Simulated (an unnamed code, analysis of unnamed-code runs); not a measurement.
# Charge state −1 of Na_i (6-fold void) in Na2WO4 (Fd-3m), part 2 of 2

One charge state (−1) of a self-interstitial in Na2WO4 (Fd-3m), run in a cell of 56 host atoms with 1 Na put in.

unnamed code; plane-wave PAW DFT, PBEsol; relaxation and single points of a defect supercell at fixed charge in a uniform background.

So far: Set-up; Relaxation, PBEsol.

## Step 3: Levels and charges at this geometry

Level of this step: plane-wave PAW DFT, PBEsol; single point of a charged defect supercell on the structure relaxed with PBEsol (unnamed code).

This run also reports how far each state near the gap is spread, and the spin density at the nuclei.

qm1_M2.point/input.yaml

```yaml
crystal:
  checkpoint: "../qm1_M2.relax_smeared.run"
  host: checkpoint
total_charge: -1
basis:
  ecutwfc: 420
  xc_grid: 2
hamiltonian:
  xc: pbesol
kpoints:
  mp_grid: { grid: [1, 1, 1] }
magnetization:
  spin_polarized: true
  initial_magnetization: 2
  spin_locking: { lock_magnetization: hard }
scf:
  occupations: { method: fermi_dirac, width: 0.01 }
  max_iter: 60
output:
  forces: true
  eigenvalues: true
  charged_corrections:
    epsilon: 2.87
    static_epsilon: 6.09
    defect_position: [0.625, 0.398085, 0.351915]
  eigenstates: { localisation: true }
  populations: true
  efg: {}
  band_densities: [{ bands: [v1, v1] }, { bands: [c1, c1] }]
  write_density: true
  write_potential: true
  volumetric_format: npy
  elf: true
checkpoint:
  read: "../qm1_M2.relax_smeared.run"
  write: "../qm1_M2.point.run"
  compress: false
  write_wavefunctions: false
  write_every: 100000
```

Command:

```sh
$ dft run input.yaml --threads 4 --pin off --max-ram 7536MiB --backend cpu --events-out ev --progress --plain --runs-dir out
```

Numbers of over 12 decimals in the logs are rounded to 6 here.

The program printed:

```text
[...]
crystal.checkpoint: the structure is that of <dir>, a `relax` run, at its step 27: its result, under pbesol at a charge of -1 e; 57 atoms read, 0 with a starting moment; crystal.structure_sha256 for this input is
W: output.efg is read without spin–orbit coupling, which moves field gradients at and beside such atoms by some per cent and up to a factor of two; PAW files take it under magnetization.noncollinear and magnetization.spin_orbit
[...]
Crystal: 57 atoms, lattice volume = 755.835 Å³
Basis set: ecut = 420 eV, 14771 PW (Γ), exchange–correlation on 128×128×128 points (8 copies of the dense FFT grid, shifted against one another)
Bands: 287, of which v1, the nominal top of the filled ones, is band 229 counted from 1 (228 counted from 0)
Symmetry: 1 space group operations
[...]
k-points: 1
[...]
Stability of the state it starts from, as read at its close in the collinear treatment: not read negative (Ritz values of 1 − χ₀K, real part plus size of imaginary part, from 1.1 to 1.2, by its mixing steps under no symmetry); [...]
Starting moments: Σ|m| = 2 μB on 57 of 57 sites; this step starts from the density that it was given
[...]
SCF iter   1: F=—  HF=-125117.199968 eV  |F-HF|=—  |Δ(HF+E_count)|=         —  Δρ=7.09e-7 (↑7.09e-7 ↓6.49e-7)  dr2=1.75e-8  dr2_m=1.24e-10  M=2.000 μB ∫|m|=2.107 μB  β_m=0.30  ethr=1.21e-11  ⟨swp⟩=4.0  Hψ=1417  notcnv=0
[...]
spin=Collinear: Resta preconditioning applied to the charge; magnetization (m = ρ↑ − ρ↓) channel mixes plain (no charge-response kernel on spin).
SCF iter   2: F=-125117.199968 eV  HF=-125117.199968 eV  |F-HF|=3.35e-10  |Δ(HF+E_count)|=   2.34e-9  Δρ=2.09e-7 (↑2.09e-7 ↓1.96e-7)  dr2=1.47e-9  dr2_m=8.76e-12  M=2.000 μB ∫|m|=2.107 μB  ethr=3.82e-12  ⟨swp⟩=7.0  Hψ=2695  notcnv=0
SCF 1 converged in 2 iterations: F = -125117.199968 eV  dr2 = 1.47e-9
[...]
SCF converged after 2 iterations
[...]
Magnetization: 2.0000 μB (230.0000 up, 228.0000 down)
Absolute magnetization: 2.1154 μB (∫|ρ↑−ρ↓|, with the PAW one-centre terms)
[...]
Per-site moments (μB) at R_I (Å): [(0.00386498, 0.926809), (0.00222323, 0.968781), (0.00387403, 0.926895), [... 54 left out ...]
Free energy (F): -125117.199968 eV
[...]
Internal energy: -125117.199968 eV  (E = F + TS)
E sigma→0 (E₀):  -125117.199968 eV
Fermi energy:    9.180170 (↑ 9.368288, ↓ 7.260201) eV
[...]
--- Forces (eV/Å), atoms counted from 1 ---
  atom   1  Na    -0.00019308     0.00038120    -0.00014448
  atom   2  Na     0.00048568    -0.00004467     0.00010044
  [... 13 atoms left out ...]
  atom  16  Na    -0.00005300    -0.00033559    -0.00012528
  [... 2 atoms left out ...]
  atom  19  W     -0.00159492    -0.00038567     0.00113137
  [... 4 atoms left out ...]
  atom  24  W      0.00046097    -0.00077334    -0.00081624
  [... 6 atoms left out ...]
  atom  31  O     -0.00015474    -0.00031002    -0.00126416
  [... 3 atoms left out ...]
  atom  35  O      0.00091461     0.00003993    -0.00050324
  [... 3 atoms left out ...]
  atom  39  O      0.00007314     0.00039004     0.00008922
  [... 7 atoms left out ...]
  atom  47  O     -0.00045675     0.00056829    -0.00018846
  [... 4 atoms left out ...]
  atom  52  O     -0.00017752     0.00012301    -0.00009743
  atom  53  O     -0.00019203     0.00073454    -0.00025243
  [... 3 atoms left out ...]
  atom  57  Na    -0.00130718     0.00001768    -0.00042207
  max |Σ_I F_I| component: 5.18e-5 eV/Å
--- PAW observables at the nuclei: V_zz in 10²¹ V/m², potentials from the cell's mean, atoms counted from 1 ---
  [... 30 lines on atoms farther from the defect left out ...]
  atom  16  Na V_zz =    -1.174865   η = 0.8712   by run symmetry: allowed
            electrostatic potential = -980.234746 V   contact ρ = 5876.463170 e/Å³   contact ρ_s (e/Å³): all electrons +0.278113, valence +0.270663
  [... 4 lines on atoms farther from the defect left out ...]
  atom  19  W  V_zz =   -37.535201   η = 0.2303   by run symmetry: allowed
[...]
atom  24  W  V_zz =    +5.689972   η = 0.4696   by run symmetry: allowed
[...]
atom  31  O  V_zz =    -3.965230   η = 0.5821   by run symmetry: allowed
[...]
atom  35  O  V_zz =    -2.400983   η = 0.7721   by run symmetry: allowed
[...]
atom  39  O  V_zz =    -2.950645   η = 0.9467   by run symmetry: allowed
[...]
atom  47  O  V_zz =    +1.624817   η = 0.4037   by run symmetry: allowed
[...]
atom  52  O  V_zz =    +1.585499   η = 0.4526   by run symmetry: allowed
[...]
atom  53  O  V_zz =    +2.402297   η = 0.0754   by run symmetry: allowed
[...]
atom  57  Na V_zz =    +1.274984   η = 0.5268   by run symmetry: allowed
[...]
--- Charged-cell corrections in eV (Makov–Payne, q = -1.000 e, ε = 2.870 of the electrons, 6.090 with the ions) ---
[...]
E_corr1          = +0.781392  (monopole, q²α_M/2εL)
  F Makov-Payne    = n/a  (the rows are of the electrons' constant alone; dft place-levels tells what screens the charge)
[...]
--- Band table (eV) ---
[...]
--- Löwdin populations: 57 sites ---
  site symbol       q [e]    m [muB]
     0     Na      8.3046     0.0314
     1     Na      8.2775     0.0162
  [... 13 atoms left out ...]
    15     Na      8.3045     0.0314
  [... 2 atoms left out ...]
    18      W     12.4288     0.3597
  [... 4 atoms left out ...]
    23      W     12.3002     0.0570
  [... 6 atoms left out ...]
    30      O      6.7897     0.0366
  [... 3 atoms left out ...]
    34      O      6.7894     0.0482
  [... 3 atoms left out ...]
    38      O      6.8025     0.0204
  [... 7 atoms left out ...]
    46      O      6.7230     0.0011
  [... 4 atoms left out ...]
    51      O      6.7222     0.0072
    52      O      6.7801     0.0150
  [... 3 atoms left out ...]
    56     Na      8.3530     0.1086
  spilling = 0.004639 (of n_electrons = 458.000000)
--- Band densities, each state counted as filled ---
  window                                       electrons  max residual (eV)  cut levels
  bands: [v1, v1]                    1.000000 + 1.000000             2.1e-5           0
  bands: [c1, c1]                    1.000000 + 1.000000             1.1e-5           0
```

Elapsed: 17 s, on 4 threads of Arm Neoverse V1, shared host; peak memory 1.4 GiB; 60 s of CPU time.

From eigenstates.tsv, first k-point; energies on the run's zero. The participation number counts the atoms that a state is spread over, of 57; bands count from 0.

```tsv
spin	band	energy (eV)	occupation	participation	largest share on	share
down	222	4.719	1.00	9.1	O27	0.16
down	223	4.754	1.00	10.8	O39	0.14
down	224	4.971	1.00	10.2	O35	0.12
down	225	4.995	1.00	8.1	O55	0.17
down	226	5.179	1.00	8.7	O35	0.16
down	227	5.285	1.00	8.3	O35	0.17
down	228	9.236	0.00	8.8	W19	0.22
down	229	9.345	0.00	48.7	Na9	0.04
down	230	9.667	0.00	13.9	W23	0.13
down	231	9.705	0.00	17.4	W18	0.11
down	232	9.745	0.00	16.9	W24	0.11
up	224	4.913	1.00	10.4	O27	0.12
up	225	4.952	1.00	8.1	O55	0.17
up	226	5.136	1.00	8.7	O35	0.17
up	227	5.260	1.00	8.4	O35	0.17
up	228	8.778	1.00	7.6	W19	0.24
up	229	9.125	1.00	40.4	Na9	0.06
up	230	9.612	0.00	16.0	W23	0.11
up	231	9.666	0.00	17.8	W18	0.11
up	232	9.714	0.00	17.2	W24	0.11
up	233	9.723	0.00	18.4	W23	0.10
up	234	9.746	0.00	16.8	W24	0.11
```

Under PBEsol at the zone centre alone, the highest filled state is spin up, spread over 40 of 57 atoms, and the lowest empty one, 0.11 eV above it, is spin down, spread over 9 of 57 atoms.

Valence electrons by atom (Löwdin), nearest atoms first, with the excess over far atoms of the same element, which can also hold differences between inequivalent host sites (the log counts sites from 0):

```tsv
atom	distance from the centre (Å)	electrons	excess
Na57	1.98	8.353	0.069
O52	1.99	6.722	-0.023
W24	2.05	12.300	-0.003
O35	2.13	6.789	0.044
O53	2.18	6.780	0.035
O31	2.33	6.790	0.045
W19	2.36	12.429	0.125
O39	2.43	6.803	0.057
```

The largest moments in the atoms' spheres: W19 0.14, W22 0.14, O35 0.03, O50 0.03, O31 0.02, O45 0.02 μB.

Isotropic hyperfine couplings from the contact spin densities (Fermi contact term with core polarisation, no dipolar part), the largest:

```tsv
atom	isotope	distance from the centre (Å)	contact spin density (e/Å³)	A (MHz)
Na9	23Na	4.28	1.15	100.4
Na57	23Na	1.98	1.15	100.4
W19	183W	2.36	4.23	59.1
W22	183W	4.29	4.23	59.0
W18	183W	4.73	3.39	47.4
W23	183W	4.98	3.39	47.4
W24	183W	2.05	3.38	47.3
W17	183W	5.13	3.38	47.3
O26	17O	3.74	0.924	-41.5
O41	17O	3.99	0.924	-41.5
```

Spin density in the ac plane at fractional y = 0.398, through the centre, with atoms of Na and O within 0.45 Å of it.

Ten even steps from '0' (-0.004 e/Å³) to '9' (0.064 e/Å³), each cell a mean:
```
12110000001111110000110121
11110000000001100000000000
01000000011000000000145000
00000000022100000000145110
00000000000000000000010000
00000011100000000000000000
00000011111000000000000000
00000001111100000000000000
00010001111100000000000000
00000000111110001000000000
00000000111110000000000000
00000000001121000000000000
00000000000011100000111000
00000000011000000001123111
00000000011000001111124121
00000000000000011111000000
00001111100000111111000000
00011111111111110010011100
00011122222111110000022100
01321122232211111110013210
03421111233321112683102320
00100011123322222545302561
12100011122222211101211693
33210000112222211001111362
```
Columns run along a (9.1 Å), rows up along c (9.1 Å). Atoms in or near the plane, at fractional coordinates: Na at (0.13, 0.39), Na at (0.62, 0.87), Na at (0.25, 0.07), Na at (0.88, 0.63), O at (0.14, 0.64), O at (0.72, 0.12), O at (0.37, 0.87), O at (0.89, 0.39), O at (0.04, 0.14), O at (0.62, 0.62), O at (0.39, 0.39), O at (0.87, 0.87).

Electrostatic potential energy in the ac plane at fractional y = 0.398, through the centre, with atoms of Na and O within 0.45 Å of it. With pseudopotentials it is smooth inside the atoms' cores, unlike the true potential.

Ten even steps from '_' (-40 eV) to '@' (11 eV), each cell a mean:
```
##%%@@@@@@@@%%%%@@@@@@@@@@@@@@%%%%%%@@@@@@@@%%**++++
%%@@@@@@@@@@@@@@%%****@@@@@@%%++--++%%@@@@%%====**%%
@@@@@@@@@@@@@@@@++..::**@@@@**..__..##@@@@==____++@@
@@@@@@@@@@@@@@@@++..::**@@@@##::__::##@@@@==....++@@
@@@@@@@@@@@@@@@@%%**##@@@@@@%%##++##%%@@@@%%****%%@@
@@@@@@@@@@@@%%%%@@@@@@@@@@@@@@@@@@@@@@@@@@@@@@@@@@@@
@@@@@@%%%%@@@@@@@@@@@@@@@@@@@@@@@@@@@@@@@@@@%%%%%%@@
@@@@##----##@@@@@@@@@@@@@@@@%%++==**@@@@@@##--::**%%
@@@@**::..**@@@@@@@@@@@@@@@@++..__::%%@@%%++____--%%
@@@@%%====%%@@@@@@@@@@%%%%%%++..__--%%@@@@**....==%%
@@@@@@@@@@@@@@@@@@@@%%##******++++##@@@@@@%%####%%@@
@@@@@@@@@@@@@@@@@@@@%%##++++**%%@@@@@@@@@@@@@@@@@@@@
@@@@%%####%%@@@@@@##********##%%@@@@@@@@@@@@%%##@@@@
@@%%++..::##@@@@%%::__::####%%%%@@@@@@@@@@%%--::==@@
@@%%::____++%%@@##..__..##@@@@@@@@@@@@@@@@##..__--%%
@@%%++::--##@@@@%%==--++%%@@@@@@@@@@@@@@@@%%++--**@@
@@@@%%##%%%%@@@@@@@@%%@@@@@@@@@@@@@@@@@@@@%%%%%%@@@@
@@@@@@@@@@@@@@@@@@@@@@@@@@%%%%@@@@@@@@@@%%%%%%@@@@@@
%%%%@@@@@@@@@@@@@@@@@@%%%%##%%@@@@@@@@%%%%%%%%@@@@@@
----**@@@@@@%%%%@@@@@@%%%%##%%@@@@%%++==##%%%%@@@@%%
....==%%@@##****%%%%@@%%%%%%%%@@@@==____==%%%%%%%%**
====##@@%%++....**%%@@@@@@@@@@@@@@==____==%%%%####**
**%%@@@@%%==____**%%@@@@@@@@@@@@@@%%++++%%@@##++====
**%%@@@@%%##++++%%@@@@@@@@@@@@@@@@@@@@@@@@@@##++----
```
Columns run along a (9.1 Å; values clipped at the 3rd and 97th percentile), rows up along c (9.1 Å). Atoms in or near the plane, at fractional coordinates: Na at (0.13, 0.39), Na at (0.62, 0.87), Na at (0.25, 0.07), Na at (0.88, 0.63), O at (0.14, 0.64), O at (0.72, 0.12), O at (0.37, 0.87), O at (0.89, 0.39), O at (0.04, 0.14), O at (0.62, 0.62), O at (0.39, 0.39), O at (0.87, 0.87).

ELF in the ac plane at fractional y = 0.398, through the centre, with atoms of Na and O within 0.45 Å of it. It is the smooth field of the valence electrons, not physical close to the nuclei.

Values, 13 rows by 16 columns, each cell a mean:
```
0.11 0.09 0.04 0.04 0.20 0.54 0.69 0.42 0.04 0.28 0.30 0.08 0.22 0.55 0.50 0.30
0.17 0.05 0.04 0.13 0.61 0.77 0.78 0.66 0.13 0.53 0.49 0.26 0.52 0.72 0.65 0.67
0.08 0.08 0.16 0.13 0.37 0.70 0.74 0.46 0.04 0.29 0.34 0.09 0.40 0.74 0.73 0.52
0.14 0.59 0.70 0.50 0.18 0.20 0.21 0.07 0.25 0.51 0.51 0.26 0.05 0.19 0.24 0.08
0.29 0.82 0.77 0.76 0.34 0.06 0.05 0.14 0.63 0.69 0.72 0.66 0.12 0.53 0.50 0.33
0.16 0.65 0.74 0.59 0.16 0.08 0.11 0.14 0.38 0.68 0.75 0.56 0.07 0.32 0.40 0.15
0.07 0.11 0.19 0.07 0.13 0.52 0.57 0.32 0.22 0.24 0.35 0.13 0.14 0.43 0.51 0.43
0.16 0.48 0.51 0.33 0.32 0.79 0.59 0.70 0.26 0.06 0.04 0.06 0.48 0.80 0.72 0.81
0.09 0.36 0.49 0.23 0.26 0.77 0.77 0.68 0.25 0.04 0.03 0.07 0.32 0.69 0.75 0.63
0.32 0.29 0.11 0.03 0.09 0.28 0.29 0.12 0.10 0.03 0.15 0.27 0.17 0.19 0.25 0.17
0.77 0.80 0.44 0.06 0.09 0.05 0.04 0.19 0.32 0.09 0.59 0.75 0.64 0.27 0.16 0.57
0.69 0.73 0.24 0.42 0.55 0.24 0.04 0.05 0.06 0.24 0.79 0.62 0.73 0.40 0.18 0.46
0.29 0.31 0.08 0.44 0.50 0.18 0.10 0.11 0.05 0.14 0.46 0.66 0.49 0.16 0.27 0.37
```
Columns run along a (9.1 Å), rows up along c (9.1 Å). Atoms in or near the plane, at fractional coordinates: Na at (0.13, 0.39), Na at (0.62, 0.87), Na at (0.25, 0.07), Na at (0.88, 0.63), O at (0.14, 0.64), O at (0.72, 0.12), O at (0.37, 0.87), O at (0.89, 0.39), O at (0.04, 0.14), O at (0.62, 0.62), O at (0.39, 0.39), O at (0.87, 0.87).

From the caveats of place-levels on the PBEsol run of this state at the zone centre alone, each cut to its opening words:

- charge −1 (2 μB): it parts from the run at its places by a charge that spreads by about 2.6 Å along one vector (1.6 Å or more is wide), by its potential at epsilon 2.87, taken [...]
- charge −1 (2 μB): its only k-point is the zone centre, where a defect's energies can be off by tenths of an eV or more
- charge −1 (2 μB): its alignment with the host at atomic sites is doubtful: a part of the defect, Na at [0.3750, 0.3750, 0.1250], stands 3.08 Å off the defect's place or the [...]
- charge −1 (2 μB): its alignment with the host at atomic sites is doubtful: the mean over the far sites moves by +0.0889 eV from their farther parts to their nearer, more than [...]
- charge −1 (2 μB): the far atoms show a dipole or second moment of the defect's charge, for which the correction takes or leaves out 0.27 eV: further moments aren't read, and the [...]
- charge −1 (2 μB): its displacements don't fall off away from the defect: farther atoms stand 0.096 Å off the host's places
- charge −1 (2 μB): flagged: stability check not made

## Step 4: Summary of results

```json
{
 "charge": "−1",
 "total moment": "2.00 μB, locked in the input",
 "energy gained in the first finished relaxation of this state as set up": "6.25 eV, from the start as set up",
 "largest displacement from the places given at the start": "1.98 Å",
 "neighbours of Na57": "O 2.19, O 2.22, O 2.23, O 2.36, Na 2.78, Na 2.79 Å",
 "highest filled state at the first k-point": "spin up, spread over 40 of 57 atoms",
 "lowest empty state at the first k-point": "0.11 eV above it, spin down, spread over 9 of 57 atoms"
}
```

**Reading.** At charge −1 the cell relaxes by 6.25 eV from its start (a figure that depends in part on that start) in its first finished relaxation; after the last one (PBEsol) atoms stand up to 1.98 Å from the places given at the start; at the first k-point the highest filled state is spread over 40 of 57 atoms and the lowest empty one lies 0.11 eV above it. place-levels (PBEsol) holds charge −1 at 2 μB (lowest) and 0 μB (0.16 eV over the lowest). The energy fell by 6.246 eV from the randomly displaced start; against the sites as typed, Na57 ends farthest off, by 1.98 Å, once the mean shift is taken out. Na57 ends 1.98 Å from where it was put, so the defect's name tells the start alone. Against a neutral run at the same places, place-levels reads the difference in charge as wide (2.61 Å where it is widest against the cell, wide from 1.58 Å); the carrier so read can be that of either run. Under PBEsol the spin or a carrier reads as spread out; as far as it is, those hyperfine couplings shrink as the cell grows and aren't those of a centre alone. Keep in mind: sampling at the zone centre alone can move energies of charged and open-shell states by tenths of an eV or more in cells of this size; PBEsol makes the gap too small and tends to spread out bound carriers; spin–orbit coupling, which can matter with heavy atoms, is left out.

[Logs are printed without paths, hosts, clocks, repeated set-up lines and the standing remarks that a program may print on its own settings, such as how far it seeks lower states.]

[Hosts, paths, dates, database ids (printed as entryN), source tags and the programs' standing remarks are cut or masked in the printed files.]

[A defect's name tells the site on which it was built; relaxed atoms can leave that site.]

[For some hosts the program warned that the k-mesh of the response run may be too coarse for force constants and the static dielectric constant; such warnings are not shown here.]
